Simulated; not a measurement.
## Bands by layer and vacuum level of monolayer SmSbTe

How far below the vacuum do the levels of monolayer SmSbTe lie, and where along the normal do they sit?

Main program and level: unnamed code; DFT, PBEsol+U, plane-wave PAW, default files, scalar-relativistic.

This is a report of a sequence of runs, with most program output left out.

In doubt: too few empty bands were carried (step 3), so the values of those runs are not to be relied on; a part-filled 4f shell, where there is one, can sit in one of many states, so energies may not be the lowest and differences between runs may mislead; derivatives with an open 4f shell can jump between states, which bears on forces and vibrations.

### Step 1. Starting point

Symmetry: P4/nmm, No. 129, tetragonal system. Conventional cell: a = 4.310 Å, b = 4.310 Å, c = 9.496 Å, α = 90.00°, β = 90.00°, γ = 90.00°. Nearest to Sm lie 5 Te at 3.19 to 3.32 Å and 4 Sb at 3.38 Å. Te has 5 Sm at 3.19 to 3.32 Å nearest. Nearest to Sb lie 4 Sb at 3.05 Å and 4 Sm at 3.38 Å. Farther neighbours and most contacts between anions are not listed.

### Step 2. The crystal that the slab is cut from

The crystal itself, as given and without relaxation, is the reference for what the surface changes.

Input file input.yaml:

```yaml
crystal:
  lattice:
    - [4.31000974, 0.0, 0.0]
    - [0.0, 4.31000974, 0.0]
    - [0.0, 0.0, 9.49618131]
  atoms:
    - { symbol: Sm, position: [0.5, 0.0, 0.27476415], spin: 5.0 }
    - { symbol: Sm, position: [0.0, 0.5, 0.72523585], spin: 5.0 }
    - { symbol: Te, position: [0.5, 0.0, 0.62463306] }
    - { symbol: Te, position: [0.0, 0.5, 0.37536694] }
    - { symbol: Sb, position: [0.5, 0.5, 0.0] }
    - { symbol: Sb, position: [0.0, 0.0, 0.0] }
magnetization:
  spin_polarized: true
kpoints:
  mp_grid: { grid: [6, 6, 4] }
scf:
  occupations: { method: fermi_dirac, width: 0.05 }
  n_extra_bands: 4
hamiltonian:
  xc: pbesol
  pseudopotentials: { kind: paw }
  hubbard:
    projectors: ortho-atomic
    sites: [{ species: Sm, l: f, u_eff: 6 }]
output:
  forces: true
  stress: true
```

Started as:

```bash
$ dft run input.yaml --threads 4 --pin off --max-ram 14336MiB --backend cpu --events-out ev --progress --plain --runs-dir out
```

Wall time 0.14 s (4 threads of Arm Neoverse V1, shared host); peak memory 0.11 GiB.

The run ended with an error.

The program's message: “Error: inconsistent input (scf.n_extra_bands): n_bands = 51 cannot host the net starting moment |Σ_I m_I| = 10.0000 μB: with N_el = 94 the majority spin channel must hold (N_el + |M|)/2 = 52.0000 elec …”

### Step 3. Relaxation

System of this step: SmSbTe. The cell holds 6 atoms: 2 Te, 2 Sm and 2 Sb. Cell: a = 4.310 Å, b = 4.310 Å, c = 22.129 Å, α = 90.0°, β = 90.0°, γ = 90.0°. It derives from SmSbTe. How the cell was made: sheets cut from a layered crystal; 1 sheet. Regions: L1, 1 atom (1 Te); L2, 1 atom (1 Sm); L3, 2 atoms (2 Sb); rest, 2 atoms (1 Sm and 1 Te). Vacuum lies along c.

Levels and vacuum steps follow bond lengths, so the atoms are relaxed first. A dispersion term is on.

Input file input.yaml:

```yaml
crystal:
  lattice:
    - [4.31000974, 0.0, 0.0]
    - [0.0, 4.31000974, 0.0]
    - [0.0, 0.0, 22.12910504]
  atoms:
    - { symbol: Te, position: [0.0, 0.5, 0.661079832] }
    - { symbol: Sm, position: [0.5, 0.0, 0.617908527], spin: 5.0 }
    - { symbol: Sb, position: [0.5, 0.5, 0.5] }
    - { symbol: Sb, position: [0.0, 0.0, 0.5] }
    - { symbol: Sm, position: [0.0, 0.5, 0.382091473], spin: 5.0 }
    - { symbol: Te, position: [0.5, 0.0, 0.338920168] }
magnetization:
  spin_polarized: true
kpoints:
  mp_grid: { grid: [8, 8, 1] }
scf:
  occupations: { method: fermi_dirac, width: 0.05 }
  n_extra_bands: 8
hamiltonian:
  xc: pbesol
  pseudopotentials: { kind: paw }
  dispersion: d3bj
  hubbard:
    projectors: ortho-atomic
    sites: [{ species: Sm, l: f, u_eff: 6 }]
output:
  forces: true
  write_potential: true
  volumetric_format: []
relax:
  f_tol: 0.03
  max_steps: 45
```

It took 35 min on 4 threads; peak memory 3.1 GiB.

The steps of the relaxation:

```tsv
step	energy less that of the first step (eV)	largest force component (eV/Å)
1	0.0000	0.2287
2	-0.0590	0.0664
3	-0.0602	0.0178
4	-0.3831	0.5986
5	-0.4630	0.2066
6	-0.4750	0.0257
7	-0.4757	0.0079
8	-0.4757	0.0002
8	-0.4757	0.0002
```

The atoms that moved most (Å):

```tsv
atom	dx	dy	dz	length
Te6	0.000	0.000	0.308	0.308
Te1	0.000	0.000	-0.308	0.308
Sb3	0.000	0.000	0.024	0.024
Sb4	0.000	0.000	-0.024	0.024
Sm2	0.000	0.000	-0.008	0.008
Sm5	0.000	0.000	0.008	0.008
```

Final coordinates:

```xyz
6
Lattice="4.3100 0.0000 0.0000 0.0000 4.3100 0.0000 0.0000 0.0000 22.1291" Properties=species:S:1:pos:R:3
Te    0.0000    2.1550   14.3214
Sm    2.1550    0.0000   13.6658
Sb    2.1550    2.1550   11.0889
Sb    0.0000    0.0000   11.0402
Sm    0.0000    2.1550    8.4633
Te    2.1550    0.0000    7.8077
```

This step gave:

- free energy: -42914.2983 eV
- energy at zero smearing: -42914.2752 eV
- smearing term TS: 0.04623 eV
- Fermi energy: 1.947 eV
- absolute magnetization: 12.34 μB
- site moments: -0.1208, 5.783, -0.02932, 0.02932, -5.783, 0.1208 μB
- symmetry operations: 4
- work function, upper face: 4.725 eV
- work function, lower face: 4.725 eV

The relaxation ends 79 meV an atom lower, with a largest force component of 2.0e-4 eV/Å.

### Step 4. Layer-resolved bands, DOS and potential

The main run: bands along the zone's path, the projected DOS and the planar potential.

Input file input.yaml:

```yaml
crystal:
  lattice:
    - [4.31000974, 0.0, 0.0]
    - [0.0, 4.31000974, 0.0]
    - [0.0, 0.0, 22.12910504]
  atoms:
    - { symbol: Te, position: [0.0, 0.5, 0.6471762973] }
    - { symbol: Sm, position: [0.5, 0.0, 0.6175485024], spin: 5.0 }
    - { symbol: Sb, position: [0.5, 0.5, 0.5011007761] }
    - { symbol: Sb, position: [0.0, 0.0, 0.49889944] }
    - { symbol: Sm, position: [0.0, 0.5, 0.3824510224], spin: 5.0 }
    - { symbol: Te, position: [0.5, 0.0, 0.3528239618] }
magnetization:
  spin_polarized: true
kpoints:
  mp_grid: { grid: [10, 10, 1] }
scf:
  occupations: { method: fermi_dirac, width: 0.05 }
  n_extra_bands: 11
hamiltonian:
  xc: pbesol
  pseudopotentials: { kind: paw }
  hubbard:
    projectors: ortho-atomic
    sites: [{ species: Sm, l: f, u_eff: 6 }]
output:
  forces: true
  write_potential: true
  volumetric_format: []
  dos:
    projected: true
    de: 0.05
    e_range: [-30, 12]
    method: { smearing: { sigma: 0.15, scheme: gaussian } }
  eigenstates:
    kpoints:
      - [0.5, 0.5, 0.0]
      - [0.475, 0.475, 0.0]
      - [0.45, 0.45, 0.0]
      - [0.425, 0.425, 0.0]
      - [0.4, 0.4, 0.0]
      - [0.375, 0.375, 0.0]
      # [... 40 more points ...]
      - [0.5, 0.42857143, 0.0]
      - [0.5, 0.46428571, 0.0]
    e_range: [-8.0, 4.0]
    unfold:
      supercell_matrix: [[1, 0, 0], [0, 1, 0], [0, 0, 1]]
      layers:
        axis: 3
        edges: [0.172067, 0.441776, 0.441876, 0.559224, 0.559324, 0.827933]
```

Run time: 11 min. Hardware: 4 threads; peak memory 2.4 GiB.

This step gave:

* free energy: -42912.1359 eV
* energy at zero smearing: -42912.1104 eV
* smearing term TS: 0.05092 eV
* Fermi energy: 1.926 eV
* magnetization: 11.06 μB
* absolute magnetization: 12.43 μB
* site moments: -0.1670, 5.764, -0.07827, -0.07827, 5.764, -0.1670 μB
* zero of energy: Fermi level
* share of occupied states in no projected shell: 0.0026 of the occupied states in the window
* DOS at the Fermi level: 5.827 states/eV/cell
* work function, upper face: 4.754 eV
* work function, lower face: 4.754 eV

A(k,E), total, spin up over k along the path and E. Zero: Fermi level.

Ten even steps from '0' (0.0 eV⁻¹) to '9' (16.3 eV⁻¹), each cell a mean:
```
000000001111002220000000100000
000000000100000110000001000000
000000000001000001000000000000
000000000000000000100010000000
000000000000000000122200000000
000111131113432112112221221000
122111112442123321012200001221
654444555443334444544455444456
999998887788888777899988899999
443334545554444555554345545444
333222111110000222212221001233
000111000001112111000001012000
000011100011100000010001410000
000000001111111111112110010000
000000010000000000000000001000
000011000000000000000000000200
210000000000000000000000000012
000000000000000000000000000000
000000000000000000000000000000
000000000000000000000000000000
000000000000000000000000000000
000000010000000000000000000000
```
Columns: k along the path (Å⁻¹) from 0 to 2.49; rows upwards: E (eV) from -7.7 to 2.76.

A(k,E), total, spin dn over k along the path and E. Zero: Fermi level.

Values in eV⁻¹, 12 rows by 16 columns, each cell a mean:
```
0.0 0.0 0.5 0.1 0.4 1.5 0.3 0.8 2.7 0.5 0.1 0.1 1.0 0.3 0.0 0.0
0.0 0.0 0.1 0.6 0.5 0.4 1.1 0.7 0.2 1.5 0.2 0.1 1.1 0.0 0.0 0.0
0.0 0.1 0.1 0.6 0.6 0.3 0.1 0.2 0.2 0.6 2.4 2.1 0.3 0.1 0.1 0.0
0.2 1.2 1.4 2.6 2.9 2.7 5.4 4.3 2.4 2.1 2.4 3.1 2.0 2.0 1.8 0.2
4.3 2.4 2.4 2.8 4.1 4.0 1.4 2.5 3.6 3.3 2.3 1.5 2.0 0.9 2.1 4.5
4.2 4.7 4.0 3.3 1.8 1.8 1.2 1.3 3.0 3.5 3.7 4.0 3.2 3.7 4.5 4.2
0.1 0.5 1.9 1.2 0.4 1.2 2.2 2.1 1.2 1.0 0.9 0.4 2.8 2.9 0.7 0.1
0.1 0.7 0.3 0.7 1.9 1.3 1.1 1.1 1.0 1.0 1.3 1.9 0.7 1.5 0.4 0.1
2.0 1.4 1.2 0.7 0.1 0.0 0.0 0.0 0.0 0.0 0.0 0.0 0.0 0.1 1.7 2.1
0.3 0.1 0.0 0.0 0.0 0.1 0.8 0.3 0.0 0.0 0.0 0.0 0.0 0.0 0.0 0.2
0.0 0.0 0.0 0.0 0.2 1.0 0.3 0.8 0.4 0.0 0.0 0.0 0.0 0.0 0.0 0.0
0.0 0.0 0.0 0.5 1.0 0.0 0.0 0.0 0.7 0.2 0.0 0.0 0.0 0.0 0.0 0.0
```
Columns: k along the path (Å⁻¹) from 0 to 2.49; rows upwards: E (eV) from -7.7 to 2.76.

A(k,E), top over k along the path and E. Zero: Fermi level.

Ten even steps from '0' (0.0 eV⁻¹) to '9' (10.1 eV⁻¹), each cell a mean:
```
000000001110001220000000000000
000000000110001100000000000000
000000000001110000000000000000
000000000000000000000000000000
000000000000000000011100000000
000111121112332112111111211000
112111112344443321011100112211
544444444455455544333344333455
998887878987767777877777777899
555445555444444555455445666555
344332221000000122212221001333
000111000000000001100001022000
000001100000000000111012300000
000000000011111101112210000000
000000000000000000000000000000
000000000000000000000000000000
000000000000000000000000000000
000000000000000000000000000000
000000000000000000000000000000
000000000000000000000000000000
000000000000000000000000000000
000000000000000000000000000000
```
Columns: k along the path (Å⁻¹) from 0 to 2.49; rows upwards: E (eV) from -7.7 to 2.76.

A(k,E), middle over k along the path and E. Zero: Fermi level.

Ten even steps from '_' (0.0 eV⁻¹) to '@' (6.0 eV⁻¹), each cell a mean:
```
__________..______..--..__..::++--____________..==__________
__________..______..____________++--__________++____________
__________::______..______________==::______--::____________
____________::__::________________..++::____++______________
____________..::::__________________--++==++..______________
________......##::....______....::----++**++--::....________
__________..::==--..................__::%%##..__......______
............::..::............______::==----::________......
==--::......::..::::____________..--==--::::==..____....--==
..::::....--::....--..________..------==::::==++==----::....
..........::________==______..====++--....::--::______......
______..::..________..**++##@@**--..__________++--....______
______..--::::....--==++**--..________________::%%..________
______--______..++==--::::::::::::............____**..______
____::______--==__________________________________::%%______
..====--++++..______________________________________..@@==..
@@##==::________________________________________________**@@
______________________..::..________________________________
____________________--==::==--______________________________
__________________==::______::--____________________________
________________++..__________::::__________________________
____________::++________________::..________________________
```
Columns: k along the path (Å⁻¹) from 0 to 2.49; rows upwards: E (eV) from -7.7 to 2.76.

Peaks of A(k,E) at the labelled points: for each region the eleven nearest the zero at most, each over 6 % of that point's highest, and the highest may be left out; weight and spread sum the levels within three half widths or 0.3 eV, so near peaks share levels. Peaks of the spectral function, the first 40 of 83 rows:

```tsv
point	weight on	E (eV)	A (1/eV)	weight near the peak	rms spread of levels (eV)
M	total	-2.16	15.42	6	0.081
M	total	-2	20.68	8	0.129
M	total	-1.8	15.9	8	0.199
M	total	-1.48	25.24	12	0.1
M	total	-1.3	44.2	14	0.127
M	total	-1.1	18.28	12	0.149
M	total	-0.9	15.39	6	0.176
M	total	-0.66	16.65	6	0.135
M	total	-0.58	16.34	4	0.048
M	top	-2.16	6.631	2.673	0.082
M	top	-1.96	9.536	3.67	0.13
M	top	-1.8	7.763	3.59	0.189
M	top	-1.48	11.05	5.156	0.096
M	top	-1.3	20.15	6.065	0.126
M	top	-1.1	8.099	5.31	0.155
M	top	-0.9	7.358	2.833	0.175
M	top	-0.66	7.939	2.892	0.135
M	top	-0.58	7.861	1.922	0.048
M	middle	-5.02	21.19	3.553	0.012
M	middle	-2.16	2.126	0.642	0.068
M	middle	-2.02	2.485	0.65	0.074
M	middle	-1.5	3.495	1.67	0.126
M	middle	-1.24	6.09	1.841	0.134
Γ	total	-1.48	10.51	9	0.21
Γ	total	-1.32	24.1	8	0.137
Γ	total	-1.08	16.49	8	0.149
Γ	total	-0.96	16.28	7	0.166
Γ	total	-0.72	11.67	8	0.196
Γ	total	-0.48	24.04	8	0.165
Γ	total	-0.28	12.47	6	0.102
Γ	total	0.04	15.95	5	0.138
Γ	total	0.12	15.69	4	0.051
Γ	total	1.3	6.533	1	0
Γ	total	1.66	6.418	1	0
Γ	top	-1.48	5.014	4.403	0.211
Γ	top	-1.32	11.86	3.924	0.137
Γ	top	-1.08	8.125	3.962	0.148
Γ	top	-0.96	7.907	3.21	0.159
Γ	top	-0.72	4.621	3.703	0.201
Γ	top	-0.48	11.75	3.43	0.151
```

The DOS has structure finer than the step of the table below, so its rows give means over 1 eV, whole bins alone (the curve runs from -30.0 to 2.52 eV). Peaks (eV: height): total -28.7: 58.3, -18.3: 18.8, -16.4: 16.2, -1.4: 20.3; Sm 4f -1.3: 14.9; Te 5p -1.8: 6.87; Sb 5p -4.1: 1.21, -3.3: 2.09, -2.0: 1.65, 0.0: 2.07; Sm 5d -10.0: 0.822, -1.8: 1.94.

* holds the states left over by the projection beside any projected weight of its own. DOS against E, zero at the Fermi level; means over each step; 7 of 11 lines; values in states/eV/cell:

```tsv
E (eV)	total	Sm 4f	Te 5p	Sb 5p	Sm 5d	Sb 5s	Te 5s
-29	18.9	1.7e-4	3.6e-4	0.00763	0.00553	0.00174	2.9e-5
-28	1.15	0	2.8e-5	3.0e-4	4.1e-4	6.5e-5	0
-27	0	0	0	0	0	0	0
-26	0	0	0	0	0	0	0
-25	0	0	0	0	0	0	0
-24	0	0	0	0	0	0	0
-23	0	0	0	0	0	0	0
-22	0	0	0	0	0	0	0
-21	0	0	0	0	0	0	0
-20	0	0	0	0	0	0	0
-19	0.173	0	0.00190	0.00135	2.7e-4	4.3e-4	0.00155
-18	5.83	9.0e-5	0.0582	0.0385	0.00826	0.00909	0.0228
-17	0.785	1.6e-5	0.0126	0.00820	0.00214	0.00373	0.0149
-16	5.21	9.3e-5	0.0695	0.0488	0.0104	0.0152	0.0321
-15	0	0	0	0	0	0	0
-14	0	0	0	0	0	0	0
-13	0	0	0	0	0	0	0
-12	0.0787	0	9.1e-4	0.00162	3.6e-4	0.0489	0.00774
-11	0.853	1.6e-4	0.00734	0.0750	0.0160	0.466	0.131
-10	4.56	0.00800	0.0112	0.176	0.390	0.637	3.01
-9	1.42	0.00255	0.00680	0.177	0.115	0.982	0.0951
-8	0.607	0.00130	0.00238	0.0991	0.0447	0.451	3.7e-4
-7	0.331	0.00109	8.2e-4	0.0541	0.0224	0.250	2.7e-5
-6	0.154	8.3e-4	1.8e-4	0.0130	0.00978	0.129	2.4e-5
-5	0.443	0.00246	0.0160	0.373	0.0227	0.00865	0.00522
-4	1.45	0.0126	0.258	0.889	0.128	0.0453	0.0284
-3	3.40	0.0479	1.14	1.39	0.360	0.0782	0.0322
-2	8.72	1.91	4.05	1.30	1.08	0.107	0.0182
-1	13.5	9.27	2.16	1.01	0.793	0.101	0.0130
0	4.66	0.679	1.70	1.49	0.583	0.100	0.00867
1	0.980	0.0379	0.146	0.565	0.107	0.0816	0.00207
2	0.961	0.0108	0.0451	0.423	0.340	0.0726	0.00259
```

Simulated valence spectra by photon energy, shown to 13 eV, since a deeper line would dwarf them at some energies; the 100 % can be that line's tail at the edge; this run's widths, added to any smearing of the DOS itself: Gaussian 0.1 eV, Lorentzian 0.1 eV plus 0.03 an eV of depth. Table of intensity by binding energy, zero at the Fermi level; values in % of the maximum within 13 eV:

```tsv
binding energy (eV)	21.2 eV	40.8 eV	60 eV	1486.7 eV	5414.7 eV
-1.0	0.805	0.629	0.536	0.674	1.22
-0.5	1.64	1.16	0.960	1.21	2.19
0.0	22.7	9.02	5.16	9.10	25.6
0.5	36.3	26.3	22.0	26.1	41.9
1.0	53.1	77.1	77.8	77.5	68.7
1.5	84.3	78.7	71.2	76.9	94.9
2.0	75.4	29.8	15.9	27.5	77.5
2.5	27.5	9.20	4.17	9.38	32.3
3.0	22.3	6.39	2.45	7.28	28.3
3.5	23.7	6.26	2.20	7.77	32.3
4.0	7.62	1.84	0.806	3.08	12.8
4.5	4.47	1.03	0.502	1.98	8.23
5.0	2.61	0.654	0.353	1.29	5.33
5.5	0.742	0.368	0.244	0.615	2.48
6.0	0.633	0.372	0.243	0.826	4.16
6.5	0.688	0.399	0.250	1.03	5.61
7.0	1.06	0.512	0.295	1.55	9.02
7.5	0.920	0.493	0.288	1.41	8.11
8.0	1.77	0.785	0.417	2.62	15.9
8.5	2.12	1.01	0.543	3.35	20.7
9.0	2.56	1.37	0.800	4.21	25.9
9.5	4.32	3.08	2.16	8.02	48.8
10.0	7.76	6.54	4.94	15.7	95.1
10.5	2.77	2.35	1.73	6.24	38.0
11.0	1.06	1.05	0.690	3.07	18.8
11.5	-	0.762	0.447	1.94	11.6
12.0	-	0.654	0.319	1.02	5.35
12.5	-	0.712	0.302	0.859	4.19
```

Maxima picked by a test of local sharpness, so broad peaks and shoulders can be missing; peaks within 0.45 eV of a curve's cut are left out. Valence peaks, by row:

```tsv
photon energy (eV)	binding energy (eV)	height (% of the maximum within 13 eV)	main shell	its share (%)
21.2	9.95	7.911	Sm 5d	77.98
21.2	3.3	25.97	Te 5p	48.64
21.2	1.75	100	Te 5p	65.47
21.2	0.15	36.56	Te 5p	56.56
40.8	18.25	57.81	Sm 5p	99.53
40.8	16.35	59.92	Sm 5p	99.32
40.8	9.95	6.681	Te 5s	57.04
40.8	3.25	6.875	Te 5p	49.87
40.8	1.3	100	Sm 4f	85.22
60	28.7	107.3	Sb 4d	99.97
60	18.25	11.9	Sm 5p	97.1
60	16.35	12.28	Sm 5p	97.28
60	9.95	5.054	Te 5s	81.55
60	1.3	100	Sm 4f	96.3
1487	28.7	185	Sb 4d	99.95
1487	18.25	38.32	Sm 5p	97.89
1487	16.35	39.72	Sm 5p	97.68
1487	9.95	16.04	Te 5s	78.24
1487	3.3	8.557	Sb 5p	37.13
1487	1.3	100	Sm 4f	87.39
5415	28.7	275.4	Sb 4d	99.82
5415	18.25	211.5	Sm 5p	98.79
5415	16.35	219.8	Sm 5p	98.35
5415	9.95	97.15	Te 5s	81.7
5415	8.75	26.53	Sb 5s	73.18
5415	8	16.05	Sb 5s	75.97
5415	7.1	9.779	Sb 5s	75.5
5415	6.35	6.017	Sb 5s	72.29
5415	4.6	8.54	Sb 5p	67
5415	3.3	35.33	Sb 5p	42.79
5415	1.75	100	Te 5p	66.87
5415	0.15	40.54	Te 5p	52.11
```

From the Fermi level. The planar mean, electrostatic potential by z:

```tsv
z (Å)	planar mean, electrostatic potential (eV)
0	4.75
1	4.75
2	4.75
3	4.75
4	4.75
5	4.73
6	4.38
7	-0.0812
8	-5.60
9	-3.74
10	-0.236
11	-10.0
12	-1.70
13	-2.28
14	-7.33
15	-1.01
16	4.23
17	4.72
18	4.75
19	4.75
20	4.75
21	4.75
```

The spectra weight each projected shell by its atomic cross section (Dirac–Hartree–Slater) and angular factor, for unpolarised light with the analyser at 90° from the beam. Broadening, on top of any smearing of the DOS itself: a Gaussian of 0.1 eV and a Lorentzian of 0.1 eV plus 0.03 times the binding energy (full widths), Fermi edge at 20 K. Each atom is damped by exp[−depth/(λ cos θ)], θ = 75° from the normal, λ from the universal curve. Curves are cut 10 eV under the photon energy, above any shell that the free atom's threshold puts out of reach, or at the lower edge of the window: 11.2 eV at 21.2 eV, 27.6 eV at 40.8 eV, 30 eV at 60 eV, 30 eV at 1486.7 eV and 30 eV at 5414.7 eV. A star in tables and legends marks shells that hold the states left over by the projection (0.3 % of the filled ones), a stand-in for orbitals that the files don't project on. Dipole terms alone, which is rough above 3 keV; no background, satellites or final-state effects.

Share of each shell in the spectrum's area (%), by photon energy:

```tsv
shell	21.2 eV	40.8 eV	60 eV	1486.7 eV	5414.7 eV
Te 5s	0.4	1.6	1.5	2.7	6.9
Te 5p	51.3	10.6	2.3	4.9	8.6
Sm 5p	0.0	48.4	8.8	16.5	37.5
Sm 5d	24.7	7.1	1.6	1.5	1.3
Sm 4f	9.3	31.4	32.1	16.9	3.0
Sb 5s	0.1	0.2	0.2	1.9	5.6
Sb 5p	14.0	0.7	0.2	2.4	4.6
Sb 4d	0.0	0.0	53.3	53.1	32.1
```

(Continued in part 2 of 2.)

[Logs are printed without paths, hosts, clocks, repeated set-up lines and the standing remarks that a program may print on its own settings, such as how far it seeks lower states.]

[Hosts, paths, dates, database ids (printed as entryN), source tags and the programs' standing remarks are cut or masked in the printed files.]

[Maps of the electrostatic potential energy from the program leave out the sawtooth potential of an applied field or a dipole correction, so their vacuum need not be flat; work functions include it.]
